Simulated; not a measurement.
**Sharvin conductance of Au (Fm-3m)**

Aim: how many channels does Au (Fm-3m) offer at the Fermi level, and how does that depend on direction?

Program: the unnamed code. Level of theory: unnamed-code plane-wave DFT, PBE, JTH PAW files; ballistic transport by layer matching (Landauer), zero bias. Results are calculated unless marked as measured.

## Step 1: Set-up

Symmetry: Fm-3m, No. 225, cubic system. The conventional cell has a = 4.070 Å, b = 4.070 Å, c = 4.070 Å, α = 90.00°, β = 90.00°, γ = 90.00°. Nearest to Au lie 12 Au at 2.88 Å.

As a file:

```cif
data_structure
_symmetry_space_group_name_H-M 'Fm-3m'
_symmetry_Int_Tables_number 225
_cell_length_a 4.0700
_cell_length_b 4.0700
_cell_length_c 4.0700
_cell_angle_alpha 90.000
_cell_angle_beta 90.000
_cell_angle_gamma 90.000
_cell_volume 67.42
loop_
_atom_site_label
_atom_site_type_symbol
_atom_site_symmetry_multiplicity
_atom_site_Wyckoff_symbol
_atom_site_fract_x
_atom_site_fract_y
_atom_site_fract_z
_atom_site_occupancy
Au1 Au 4 a 0.00000 0.00000 0.00000 1
```

## Step 2: Ground state

A single point of the primitive cell comes first: the pressure and the density of states show where the cell and the Fermi level stand, and the states by energy give velocity sums over the whole Fermi surface.

File input.yaml:

```yaml
crystal:
  lattice:
    - [0.0, 2.035, 2.035]
    - [2.035, 0.0, 2.035]
    - [2.035, 2.035, 0.0]
  atoms:
    - { symbol: Au, position: [0.0, 0.0, 0.0] }
hamiltonian:
  xc: pbe
  pseudopotentials: { kind: paw, source: jth }
scf:
  occupations: { method: fermi_dirac, width: 0.1 }
kpoints:
  mp_grid: { grid: [17, 17, 17] }
output:
  states_by_energy: { minimum_broadening: 0.025 }
  dos: { projected: false, e_range: [-8, 6], de: 0.05 }
  forces: true
  stress: true
```

Launch:

```console
dft run input.yaml --threads 2 --pin off --max-ram 4096MiB --backend cpu --events-out ev --progress --plain --runs-dir out
```

Numbers of over 12 decimals in the logs are rounded to 6 here.

Output:

```text
Warning: <dir> the checks of this Au dataset prove no rule for summing its radial tables, as where they were carried onto another mesh than they were made on, and Gregory's rule is taken, under which a leading mesh point left out moves its sums only by what lay on the interval it spanned. That does not make them correct, and they differ from Quantum ESPRESSO's on this file; a re-export a fraction of a mesh step off can move them. hamiltonian.pseudopotentials.radial_quadrature: simpson_from_first_knot sums it by `pw.x`'s rule; on a PAW file no value gives `pw.x`'s numbers. What more to know: hamiltonian.pseudopotentials.radial_quadrature, in the input reference
Engine: dft, x86_64-unknown-linux-gnu
Pseudopotentials: kind: paw
Pseudopotential: Au, paw, valence charge 11, recommended cutoff 750 eV (normal), Au.paw
Functional definition: PBE
  parameter kappa = 0.804
  parameter beta = 0.066725
  exchange = pbe_x(kappa = kappa, mu = beta*pi^2/3)
  correlation = pbe_c(beta = beta)
Crystal: 1 atoms, lattice volume = 16.855 Å³
Basis set: ecut = 750 eV, 749 PW (Γ), exchange–correlation on 54×54×54 points (8 copies of the dense FFT grid, shifted against one another)
Bands: 10, of which v1, the nominal top of the filled ones, is band 6 counted from 1 (5 counted from 0)
Symmetry: 48 space group operations
Space group: Fm-3m (ITA 225), of the structure as read, at distance tolerance 2.6e-5 Å
k-points: 165 of 4913
Non-local potential: Au, projectors of the file, l = 0: 2, l = 1: 2, l = 2: 2
PAW form: soft (Blöchl's): semilocal exchange-correlation on the pseudo side does not see the compensation charge
PAW one-centre angular grid: Au, 590 points (default); XC on 64 Gauss nodes
Initial density: superposition of atomic densities (chi_scale 0.1, normalization cell)
Initial wavefunctions: pseudopotential atomic-orbital guess
Functional: x = pbe(κ = 0.804, μ = 0.219515), c = pbe(β = 0.066725)
SCF iter   1: F=—  HF=-10546.381669 eV  |F-HF|=—  |Δ(HF+E_count)|=         —  Δρ=5.99e-2  dr2=6.76e-1  ethr=3.10e-3  ⟨swp⟩=9.3  Hψ=18859  notcnv=0
preconditioner: auto → none  [metal: Δε(μ)=0.050 eV  Ē_g=15.867 eV  σ=0.100 eV  W_gap=0.13  n_scr=0 (ndim 8)  ℏωp=30.0 eV  f_vac=0.000  D(μ)=0.27/eV (n_scr^D=0)]
SCF iter   2: F=—  HF=-10546.147628 eV  |F-HF|=—  |Δ(HF+E_count)|=   2.34e-1  Δρ=1.70e-2  dr2=1.39e-2  ethr=3.10e-3  ⟨swp⟩=2.8  Hψ=4410  notcnv=0  defer=15
SCF iter   3: F=—  HF=-10546.133210 eV  |F-HF|=—  |Δ(HF+E_count)|=   1.44e-2  Δρ=7.01e-3  dr2=5.31e-3  ethr=1.27e-4  ⟨swp⟩=2.7  Hψ=3274  notcnv=0  defer=15
SCF iter   4: F=—  HF=-10546.130267 eV  |F-HF|=—  |Δ(HF+E_count)|=   2.94e-3  Δρ=2.87e-4  dr2=4.24e-6  ethr=4.83e-5  ⟨swp⟩=1.0  Hψ=1641  notcnv=0  defer=15
SCF iter   5: F=—  HF=-10546.130292 eV  |F-HF|=—  |Δ(HF+E_count)|=   2.53e-5  Δρ=2.56e-4  dr2=3.59e-6  ethr=9.09e-10  ⟨swp⟩=11.7  Hψ=13033  notcnv=0
SCF iter   6: F=—  HF=-10546.130290 eV  |F-HF|=—  |Δ(HF+E_count)|=   1.53e-6  Δρ=8.73e-5  dr2=4.93e-7  ethr=3.26e-8  ⟨swp⟩=2.2  Hψ=2652  notcnv=0
SCF iter   7: F=-10546.130290 eV  HF=-10546.130290 eV  |F-HF|=8.22e-8  |Δ(HF+E_count)|=   4.19e-7  Δρ=2.62e-5  dr2=3.74e-8  ethr=9.09e-10  ⟨swp⟩=6.1  Hψ=8615  notcnv=0
SCF 1 converged in 7 iterations: F = -10546.130290 eV  dr2 = 3.74e-8
  greatest PAW one-centre occupation: 0.880 electrons in one spin orbital (limit 2), on the Au atom at site 0 (counted from 0), in its partial waves of l = 2
NSCF: frozen V_eff on 8 k-points
SCF converged after 7 iterations
Free energy (F): -10546.130290 eV
Harris-Foulkes:  -10546.130290 eV  (|F-HF|=8.22e-8)
Internal energy: -10546.120836 eV  (E = F + TS)
E sigma→0 (E₀):  -10546.125563 eV
Entropy (-TS):   -0.009453 eV (-9.453 meV/atom)
Fermi energy:    16.429313 eV
--- Per-component energies (eV) ---
  E_band       = 132.479416
  E_kinetic    = 253.043731
  E_local      = -279.184859  (includes V_loc(G=0)·N_el)
  E_nonlocal   = 215.514305
  E_hartree    = 97.751386
  E_xc         = -81.973512
  E_vxc        = -97.420506  (∫ρ·V_xc dr)
  E_paw        = -9769.887800  (= ΣΔE_a)
  E_vpaw       = -154.974494  (= ΣTr[D̂ρ^β])
  E_aug_tail   = 0.000066  (compensation charges beyond the density's cutoff)
  E_ewald      = -981.384152
  E_smearing   = -0.009453  (= −TS)
  E_closure    = -0.000000  (closes the sum)
  Σ components = -10546.130290   (vs F -10546.130290, Δ=0.00e0)
--- Forces (eV/Å), atoms counted from 1 ---
  atom   1  Au    -0.00000000     0.00000000     0.00000000
  max |Σ_I F_I| component: 2.77e-32 eV/Å
--- Stress (GPa, compression-positive) ---
       11.033973      -0.000000       0.000000
       -0.000000      11.033973      -0.000000
       -0.000000       0.000000      11.033973
  P = ⅓ Tr σ = 11.0340 GPa (110.340 kbar)
--- Band table (eV; the first three rows and the last of 165) ---
  k-point 0: bands = ["6.3624", "11.5870", "11.5870", "11.5870", "13.1306", "13.1306", "31.5277", "35.4890", "35.4890", "35.4890"]
  k-point 1: bands = ["6.4844", "11.5466", "11.6298", "11.6298", "13.1112", "13.1112", "31.6627", "34.6011", "35.6180", "35.6180"]
  k-point 2: bands = ["6.8394", "11.4467", "11.7392", "11.7392", "13.0746", "13.0746", "31.8832", "32.9487", "35.9708", "35.9708"]
  k-point 164: bands = ["10.2936", "10.9320", "11.2677", "13.0102", "14.6410", "20.7598", "22.6059", "23.1483", "26.0687", "39.2875"]
```

It took 79 s on 2 threads of Intel Xeon Platinum 8488C (Sapphire Rapids), shared host; peak memory 0.93 GiB.

Reading the cycles: dr2 is the Hartree energy of the density residual (eV), the measure of convergence; HF is the Harris–Foulkes estimate of the energy, which meets the free energy F at convergence.

Numbers from this step:

* free energy: -10546.1303 eV
* energy at zero smearing: -10546.1256 eV
* Fermi energy: 16.43 eV
* pressure: 11.03 GPa

The density of states has structure finer than the step of the table below, so its rows give means over 0.25 eV, whole bins alone (the curve runs from -8 to 6 eV). Peaks (eV: height): -6.650: 1.91, -4.550: 3.78, -4.000: 2.23, -3.400: 2.34, -2.100: 3.12.

Cut short of the highest computed levels, where the bands run out. The density of states by energy, zero at the Fermi level; means over each step:

```csv
energy (eV),density of states (states/eV a cell)
-7.75,0.246
-7.50,0.484
-7.25,0.749
-7.00,1.21
-6.75,1.75
-6.50,1.79
-6.25,1.66
-6.00,1.29
-5.75,1.40
-5.50,1.82
-5.25,1.88
-5.00,2.02
-4.75,2.51
-4.50,3.20
-4.25,1.56
-4.00,1.76
-3.75,1.77
-3.50,2.10
-3.25,1.91
-3.00,1.60
-2.75,1.60
-2.50,1.79
-2.25,2.56
-2.00,2.01
-1.75,0.667
-1.50,0.273
-1.25,0.278
-1.00,0.290
-0.75,0.285
-0.50,0.279
-0.25,0.283
0.00,0.286
0.25,0.279
0.50,0.277
0.75,0.279
1.00,0.280
1.25,0.279
1.50,0.270
1.75,0.265
2.00,0.257
2.25,0.254
2.50,0.263
2.75,0.244
3.00,0.257
3.25,0.389
3.50,0.352
3.75,0.310
4.00,0.263
4.25,0.243
4.50,0.258
4.75,0.305
5.00,0.341
5.25,0.373
5.50,0.390
5.75,0.387
```

The pressure of 11 GPa shows that this functional would expand the cell, by an amount that the stiffness sets; the lattice is kept as given.

## Step 3: Current along the normal of (100)

The cell is set up so that its first two vectors span the (100) plane. A perfect crystal passes every channel, so the count of right-moving states at the Fermi level is the result. The mesh across the current, 28×28, is finer than the density's, because channels open and close sharply across the zone. Energies from -0.27 to 0.27 eV in steps of 0.036 eV cover the slope of the Fermi function at 300 K, so the program can form a conductance.

System of this step: Au. Symmetry: Fm-3m, No. 225, cubic system. Conventional cell: a = 4.070 Å, b = 4.070 Å, c = 4.070 Å, α = 90.00°, β = 90.00°, γ = 90.00°. Au has 12 Au at 2.88 Å nearest. built on the (1 0 0) plane.

input.yaml, the sections that differ from step 2:

```yaml
crystal:
  lattice:
    - [2.8779245994, 0.0, 0.0]
    - [0.0, 2.8779245994, 0.0]
    - [0.0, 0.0, 4.07]
  atoms:
    - { symbol: Au, position: [0.0, 0.0, 0.0] }
    - { symbol: Au, position: [0.5, 0.5, 0.5] }
kpoints:
  mp_grid: { grid: [14, 14, 10] }
output:
  transmission:
    leads: [[0, 0]]
    kmesh: [28, 28]
    e_range: [-0.27, 0.27]
    de: 0.036
# hamiltonian, scf: as in step 2
```

Output:

```text
[...]
Crystal: 2 atoms, lattice volume = 33.710 Å³
Basis set: ecut = 750 eV, 1539 PW (Γ)
Bands: 15, of which v1, the nominal top of the filled ones, is band 11 counted from 1 (10 counted from 0)
Symmetry: 32 space group operations
[...]
k-points: 216 of 1960
[...]
SCF iter   1: F=—  HF=-21092.763039 eV  |F-HF|=—  |Δ(HF+E_count)|=         —  Δρ=6.05e-2  dr2=1.38e0  ethr=3.10e-3  ⟨swp⟩=8.8  Hψ=27522  notcnv=0
[...]
SCF iter   7: F=-21092.260154 eV  HF=-21092.260154 eV  |F-HF|=5.82e-11  |Δ(HF+E_count)|=   3.46e-9  Δρ=9.18e-7  dr2=1.02e-10  ethr=4.55e-10  ⟨swp⟩=5.9  Hψ=16053  notcnv=0
SCF 1 converged in 7 iterations: F = -21092.260154 eV  dr2 = 1.02e-10
[...]
transmission: 84 of 840 steps passed
transmission: 168 of 840 steps passed
[...]
transmission: 840 of 840 steps passed
SCF converged after 7 iterations
Free energy (F): -21092.260154 eV
[...]
Internal energy: -21092.242348 eV  (E = F + TS)
E sigma→0 (E₀):  -21092.251251 eV
Entropy (-TS):   -0.017807 eV (-8.903 meV/atom)
Fermi energy:    16.366540 eV
[...]
--- Band table (eV; the first three rows and the last of 216) ---
  k-point 0: bands = [... 7 lower, 13.1331, 14.3109, 14.6844, 14.6844, 17.3474, 22.1991, 26.5478, 26.5478]
  k-point 1: bands = [... 7 lower, 13.1596, 14.2795, 14.5689, 14.5689, 16.5601, 23.1865, 26.7928, 26.7928]
  k-point 2: bands = [... 7 lower, 13.2372, 14.1891, 14.2542, 14.2542, 15.0881, 25.2730, 27.4916, 27.4916]
  k-point 215: bands = [... 7 lower, 12.9810, 14.6881, 14.6881, 21.1682, 21.1682, 22.7071, 22.7071, 22.7071]
--- Transmission ---
  basis      : 137 plane waves across, 7 finite elements along
  points     : 120, standing for a mesh of 28 x 28
  filling    : by the input's occupations and mesh, since the crystals that have channels conduct as metals do. If one of these is a semiconductor, that mesh has misplaced its level
  energies   : 16 from -0.270000 to 0.270000 eV about the Fermi level, 0.036000 eV apart; the leads are filled to 0.000000 eV, and channels, transmission and decay are at 0.018000 eV
  crystal 0  : Au2, at the sites [0, 0], period 4.0700 Å: whole cells are its period
    offset         : up to 0.0000 Å between an atom of the period and one for which it stands
    filled         : 4.0 meV under the level at which it is neutral
    channels       : 9.553571e-1 a spin
    conductance    : 8.8785e14 S/m² at 300 K; may be off by some 0.0 % by where its bands' edges are placed, 3.5 % from the k-mesh, 0.1 % from the distance to neutral
    slowest decay  : 0.0765 /Å at (0.4643, 0.4286)
```

Run time: 1.8 min. Hardware: 2 threads; peak memory 0.51 GiB; 3.6 min of CPU time.

This step gave:

```
free energy                                : -21092.2602 eV
energy at zero smearing                    : -21092.2513 eV
Fermi energy                               : 16.37 eV
cell area                                  : 8.282 Å²
ballistic conductance of the lead          : 8.88e14 S/m²
estimated errors of the lead's conductance : 0, 3.5, 0.1 % (band edges, k-mesh, distance from neutral)
lead conductance per cell                  : 0.9491 G₀
```

Per spin. Table of open channels, zone mean, lead by energy, zero at the Fermi level:

```csv
energy (eV),"open channels, zone mean, lead"
-0.270,0.915
-0.234,0.904
-0.198,0.915
-0.162,0.925
-0.126,0.925
-0.090,0.935
-0.054,0.945
-0.018,0.945
0.018,0.955
0.054,0.955
0.090,0.955
0.126,0.966
0.162,0.966
0.198,0.976
0.234,0.966
0.270,0.991
```

Open channels over k1 and k2. At -0.0180 eV from the Fermi level (the log's summary may quote the solved energy on the other side of it).

Ten even steps from '0' (0.00) to '9' (2.00), each cell a mean:
```
0015555555555555555555555510
0255555555555555555555555552
0555555555555555555555555555
0444444444444444444444444444
0555555555555555555555555555
0555555555555555555555555555
7555555555555555555555555555
9555555555555555555555555555
6444444444444444444444444444
0555555555555555555555555555
0555555555555555555555555555
0555555555555555555555555555
4444444444444444444444444444
9555555555555555555555555555
9555555555555555555555555555
0444444444444444444444444444
0555555555555555555555555555
0444444444444444444444444444
0444444444444444444444444444
0344444444444444444444444443
0024444444444444444444444420
0001111118881111188811111100
```
Columns: k1 (b1) from -0.5 to 0.464; rows upwards: k2 (b2) from -0.5 to 0.464.

K parallel (0, 0); listed up to 1.5 Å⁻¹. Table of Im kz of the slowest decaying states by energy, zero at the Fermi level:

```csv
energy (eV),decay 1 (Å⁻¹),decay 2 (Å⁻¹),decay 3 (Å⁻¹),decay 4 (Å⁻¹)
-0.270,0.461,0.879,0.909,0.933
-0.234,0.465,0.884,0.911,0.940
-0.198,0.469,0.889,0.912,0.946
-0.162,0.473,0.894,0.913,0.952
-0.126,0.477,0.899,0.915,0.958
-0.090,0.481,0.904,0.916,0.963
-0.054,0.485,0.909,0.918,0.969
-0.018,0.488,0.914,0.919,0.975
0.018,0.492,0.919,0.920,0.980
0.054,0.495,0.921,0.924,0.986
0.090,0.499,0.923,0.929,0.991
0.126,0.502,0.924,0.934,0.996
0.162,0.505,0.925,0.939,1.00
0.198,0.508,0.926,0.944,1.01
0.234,0.511,0.928,0.949,1.01
0.270,0.514,0.929,0.955,1.02
```

The program's largest error estimate for it is 3.5 %, from the k-mesh.

By hand: G/A = G0 N/A = 7.748×10⁻⁵ S × 0.9491 / 8.282×10⁻²⁰ m² = 0.888×10¹⁵ S/m², with N the thermal mean of the channels per spin.

## Step 4: Current along the normal of (110)

The cell is set up so that its first two vectors span the (110) plane. A perfect crystal passes every channel, so the count of right-moving states at the Fermi level is the result.

This run holds the same structure in another cell (b 2.878 → 4.070 Å, c 4.070 → 2.878 Å).

input.yaml, the sections that differ from step 3:

```yaml
crystal:
  lattice:
    - [2.8779245994, 0.0, 0.0]
    - [0.0, 4.07, 0.0]
    - [0.0, 0.0, 2.8779245994]
  atoms:
    - { symbol: Au, position: [0.0, 0.0, 0.0] }
    - { symbol: Au, position: [0.5, 0.5, 0.5] }
kpoints:
  mp_grid: { grid: [14, 10, 14] }
output:
  transmission:
    leads: [[0, 0]]
    kmesh: [28, 20]
    e_range: [-0.27, 0.27]
    de: 0.036
# hamiltonian, scf: as in step 3
```

Output:

```text
[...]
Crystal: 2 atoms, lattice volume = 33.710 Å³
Basis set: ecut = 750 eV, 1539 PW (Γ)
Bands: 15, of which v1, the nominal top of the filled ones, is band 11 counted from 1 (10 counted from 0)
Symmetry: 32 space group operations
[...]
k-points: 216 of 1960
[...]
SCF iter   1: F=—  HF=-21092.763079 eV  |F-HF|=—  |Δ(HF+E_count)|=         —  Δρ=6.04e-2  dr2=1.37e0  ethr=3.10e-3  ⟨swp⟩=8.7  Hψ=27524  notcnv=0
[...]
SCF iter   7: F=-21092.260154 eV  HF=-21092.260154 eV  |F-HF|=3.27e-11  |Δ(HF+E_count)|=   3.22e-9  Δρ=1.05e-6  dr2=1.38e-10  ethr=4.55e-10  ⟨swp⟩=5.8  Hψ=15964  notcnv=0
SCF 1 converged in 7 iterations: F = -21092.260154 eV  dr2 = 1.38e-10
[...]
transmission: 85 of 825 steps passed
transmission: 165 of 825 steps passed
[...]
transmission: 825 of 825 steps passed
SCF converged after 7 iterations
Free energy (F): -21092.260154 eV
[...]
Internal energy: -21092.242347 eV  (E = F + TS)
E sigma→0 (E₀):  -21092.251251 eV
Entropy (-TS):   -0.017807 eV (-8.903 meV/atom)
Fermi energy:    16.366543 eV
[...]
--- Band table (eV; the first three rows and the last of 216) ---
  k-point 0: bands = [... 7 lower, 13.1331, 14.3109, 14.6844, 14.6844, 17.3474, 22.1991, 26.5478, 26.5478]
  k-point 1: bands = [... 7 lower, 13.1374, 14.2156, 14.2905, 14.6457, 17.8624, 22.0703, 26.0497, 26.7854]
  k-point 2: bands = [... 7 lower, 13.1742, 13.5408, 13.9591, 14.5313, 18.9744, 21.6408, 25.0280, 27.4667]
  k-point 215: bands = [... 7 lower, 12.9810, 14.6881, 14.6881, 21.1682, 21.1682, 22.7071, 22.7071, 22.7071]
--- Transmission ---
  basis      : 187 plane waves across, 5 finite elements along
  points     : 165, standing for a mesh of 28 x 20
[...]
crystal 0  : Au2, at the sites [0, 0], period 2.8779 Å: whole cells are its period
[...]
filled         : 4.4 meV under the level at which it is neutral
    channels       : 1.398214e0 a spin
[...]
slowest decay  : 0.0774 /Å at (0.0714, 0.4500)
```

Run time: 4.6 min. Hardware: 2 threads; peak memory 0.51 GiB.

Numbers from this step:

| Item | Value |
| --- | --- |
| cell area | 11.71 Å² |
| ballistic conductance of the lead | 9.20e14 S/m² |
| estimated errors of the lead's conductance | 0, 3.7, 0.1 % (band edges, k-mesh, distance from neutral) |
| lead conductance per cell | 1.391 G₀ |

Per spin. Table of open channels, zone mean, lead by energy, zero at the Fermi level:

```csv
energy (eV),"open channels, zone mean, lead"
-0.270,1.36
-0.234,1.37
-0.198,1.37
-0.162,1.38
-0.126,1.39
-0.090,1.38
-0.054,1.38
-0.018,1.38
0.018,1.40
0.054,1.41
0.090,1.41
0.126,1.41
0.162,1.40
0.198,1.41
0.234,1.40
0.270,1.43
```

Open channels over k1 and k2. At -0.0180 eV from the Fermi level (the log's summary may quote the solved energy on the other side of it).

Ten even steps from '_' (0.00) to '@' (2.00):
```
@@@@@@@@@@@@@@@@@@@@@@@@__________@@@@@@@@@@@@@@@@@@@@@@
@@@@++++@@@@@@@@@@@@@@@@@@@@@@@@@@@@@@@@@@@@@@@@@@++++@@
@@++++++++++@@@@@@@@@@@@@@@@@@@@@@@@@@@@@@@@@@++++++++++
@@++++++++++++++@@@@@@@@@@@@@@@@@@@@@@@@@@++++++++++++++
@@++++++++++++++++++@@@@@@@@@@@@@@@@@@++++++++++++++++++
@@++++++++++++++++++++@@@@@@@@@@@@@@++++++++++++++++++++
@@++++++++++++++++++++++++@@@@@@++++++++++++++++++++++++
@@++++++++++++++++++++++++++++++++++++++++++++++++++++++
@@++++++++++++++++++++++++++++++++++++++++++++++++++++++
@@++++++++++++++++++++++++++++++++++++++++++++++++++++++
@@++++++++++++++++++++++++++++++++++++++++++++++++++++++
@@++++++++++++++++++++++++++++++++++++++++++++++++++++++
@@++++++++++++++++++++++++@@@@@@++++++++++++++++++++++++
@@++++++++++++++++++++@@@@@@@@@@@@@@++++++++++++++++++++
@@++++++++++++++++++@@@@@@@@@@@@@@@@@@++++++++++++++++++
@@++++++++++++++@@@@@@@@@@@@@@@@@@@@@@@@@@++++++++++++++
@@++++++++++@@@@@@@@@@@@@@@@@@@@@@@@@@@@@@@@@@++++++++++
@@@@++++@@@@@@@@@@@@@@@@@@@@@@@@@@@@@@@@@@@@@@@@@@++++@@
@@@@@@@@@@@@@@@@@@@@@@@@__________@@@@@@@@@@@@@@@@@@@@@@
@@@@@@@@@@@@@@@@@@@@@@@@__________@@@@@@@@@@@@@@@@@@@@@@
```
Columns: k1 (b1) from -0.5 to 0.464; rows upwards: k2 (b2) from -0.5 to 0.45.

K parallel (0, 0); listed up to 1.5 Å⁻¹. Im kz of the slowest decaying states against energy, zero at the Fermi level:

```csv
energy (eV),decay 1 (Å⁻¹),decay 2 (Å⁻¹),decay 3 (Å⁻¹),decay 4 (Å⁻¹)
-0.270,0.173,0.535,0.556,0.832
-0.234,0.172,0.538,0.556,0.834
-0.198,0.171,0.541,0.557,0.836
-0.162,0.170,0.544,0.557,0.838
-0.126,0.169,0.547,0.558,0.840
-0.090,0.168,0.550,0.558,0.842
-0.054,0.167,0.553,0.559,0.844
-0.018,0.166,0.556,0.559,0.846
0.018,0.164,0.559,0.559,0.848
0.054,0.163,0.560,0.561,0.850
0.090,0.161,0.560,0.564,0.852
0.126,0.159,0.561,0.567,0.854
0.162,0.157,0.561,0.569,0.856
0.198,0.155,0.561,0.571,0.858
0.234,0.152,0.562,0.574,0.860
0.270,0.150,0.562,0.576,0.861
```

The ballistic conductance of the lead is 9.2e14 S/m², 3.7 % over the 8.9e14 S/m² of the last finished run, within the error estimates, leads' steps apart, of 3.5 and 3.7 %.

(Continued in part 2 of 2.)

[Logs are printed without paths, hosts, clocks, repeated set-up lines and the standing remarks that a program may print on its own settings, such as how far it seeks lower states.]

[Hosts, paths, dates, database ids (printed as entryN), source tags and the programs' standing remarks are cut or masked in the printed files.]
